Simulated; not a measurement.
Consider LiPS3, space group C2/m.

It takes space group C2/m (No. 12, monoclinic). The conventional cell has a = 11.116 Å, b = 7.007 Å, c = 6.525 Å, α = 90.00°, β = 125.57°, γ = 90.00°. Nearest to S lie 1 P at 1.96 Å and 2 Li at 2.56 Å. Nearest to S lie 1 P at 1.98 Å and 2 Li at 2.60 Å. S has 2 P at 2.14 Å nearest. Nearest to P lie 4 S at 1.96 to 2.14 Å. Li has 4 S at 2.56 to 2.60 Å nearest. Farther neighbours and most contacts between anions are not listed.

```xyz
10
Lattice="5.5578 -3.5035 0.0000 5.5578 3.5035 0.0000 -3.7958 0.0000 5.3074" Properties=species:S:1:pos:R:3 pbc="T T T"
S     7.3341    0.0000    0.3264
S    -0.0142    0.0000    4.9810
S     6.3590    0.0000    3.5767
S     0.9609    0.0000    1.7308
S     3.6599   -1.9536    2.6537
S     3.6599    1.9536    2.6537
P     7.8130    0.0000    2.2259
P    -0.4931    0.0000    3.0815
Li    5.5578    1.8169    0.0000
Li    5.5578   -1.8169    0.0000
```

Level of theory: DFT, r2SCAN, plane-wave PAW, default files, scalar-relativistic, independent-particle optical response without local fields. Run with response mesh 4×4×4, line width 0.1 eV, scissors 1.2 eV, cutoff 500 eV, fixed occupations. Excitons and phonon-assisted transitions are missing, and so are local fields.

Q: Give the Im ε against photon energy at this level of theory.

Light drives vertical transitions, so the absorption sets in only above the least direct gap, 3.76 eV, apart from the broadening. Distinct peaks of the Im ε (E ∥ x) stand at 4.85 and 9.15 eV; the one at 9.15 eV is strongest. It passes 3 % of its top at 3.85 eV.

The Im ε has structure finer than the step of the table below, so its rows give means over 0.25 eV, whole bins alone (the curve runs from 0 to 14 eV). Peaks (eV: height): E ∥ x 4.850: 7.55, 9.150: 14.9; E ∥ y 5.300: 4.04, 10.100: 13.2; E ∥ z 5.200: 4.65, 6.950: 10.3, 8.400: 7.22, 10.050: 8.53.

Im ε against photon energy; means over each step:

| photon energy (eV) | E ∥ x | E ∥ y | E ∥ z |
| --- | --- | --- | --- |
| 3.50 | 2.7e-4 | 0.00129 | 1.1e-4 |
| 3.75 | 0.244 | 0.209 | 0.0913 |
| 4.00 | 1.83 | 1.52 | 0.761 |
| 4.25 | 2.24 | 1.25 | 1.42 |
| 4.50 | 3.25 | 1.09 | 2.22 |
| 4.75 | 6.25 | 2.30 | 3.00 |
| 5.00 | 6.83 | 2.74 | 3.73 |
| 5.25 | 5.73 | 3.83 | 4.10 |
| 5.50 | 4.81 | 3.33 | 3.33 |
| 5.75 | 5.53 | 2.56 | 3.37 |
| 6.00 | 5.66 | 2.01 | 3.40 |
| 6.25 | 5.23 | 2.16 | 4.29 |
| 6.50 | 5.57 | 2.11 | 6.46 |
| 6.75 | 4.97 | 2.04 | 8.32 |
| 7.00 | 4.33 | 2.29 | 10.00 |
| 7.25 | 3.73 | 2.47 | 8.03 |
| 7.50 | 3.46 | 2.54 | 5.63 |
| 7.75 | 4.12 | 2.81 | 4.76 |
| 8.00 | 4.81 | 4.09 | 5.16 |
| 8.25 | 5.34 | 4.55 | 6.26 |
| 8.50 | 6.59 | 4.52 | 6.62 |
| 8.75 | 8.30 | 5.32 | 5.79 |
| 9.00 | 11.7 | 6.20 | 6.45 |
| 9.25 | 13.8 | 7.25 | 7.47 |
| 9.50 | 9.64 | 7.24 | 7.98 |
| 9.75 | 6.80 | 8.18 | 7.64 |
| 10.00 | 6.38 | 12.4 | 8.25 |
| 10.25 | 5.22 | 11.2 | 6.38 |
| 10.50 | 4.62 | 8.22 | 5.58 |
| 10.75 | 5.13 | 6.69 | 5.85 |
| 11.00 | 4.59 | 5.61 | 5.97 |
| 11.25 | 4.02 | 5.98 | 4.93 |
| 11.50 | 3.64 | 4.81 | 4.20 |
| 11.75 | 3.63 | 4.50 | 4.00 |
| 12.00 | 3.03 | 4.07 | 3.20 |
| 12.25 | 2.78 | 3.85 | 2.98 |
| 12.50 | 2.50 | 3.36 | 2.31 |
| 12.75 | 2.20 | 2.92 | 2.03 |
| 13.00 | 1.87 | 2.57 | 2.02 |
| 13.25 | 1.62 | 2.43 | 1.69 |
| 13.50 | 1.44 | 2.09 | 1.42 |
| 13.75 | 1.41 | 1.80 | 1.32 |

The run (SCF and optical response, r2SCAN, LiPS3, 10 atoms, k-mesh 5×5×5, cutoff 500 eV, dense mesh 4×4×4) took 2.9 min on 4 threads of Intel Xeon at 2.50GHz (Skylake/Cascade Lake), shared host.

[Logs are printed without paths, hosts, clocks, repeated set-up lines and the standing remarks that a program may print on its own settings, such as how far it seeks lower states.]

[Hosts, paths, dates, database ids (printed as entryN), source tags and the programs' standing remarks are cut or masked in the printed files.]
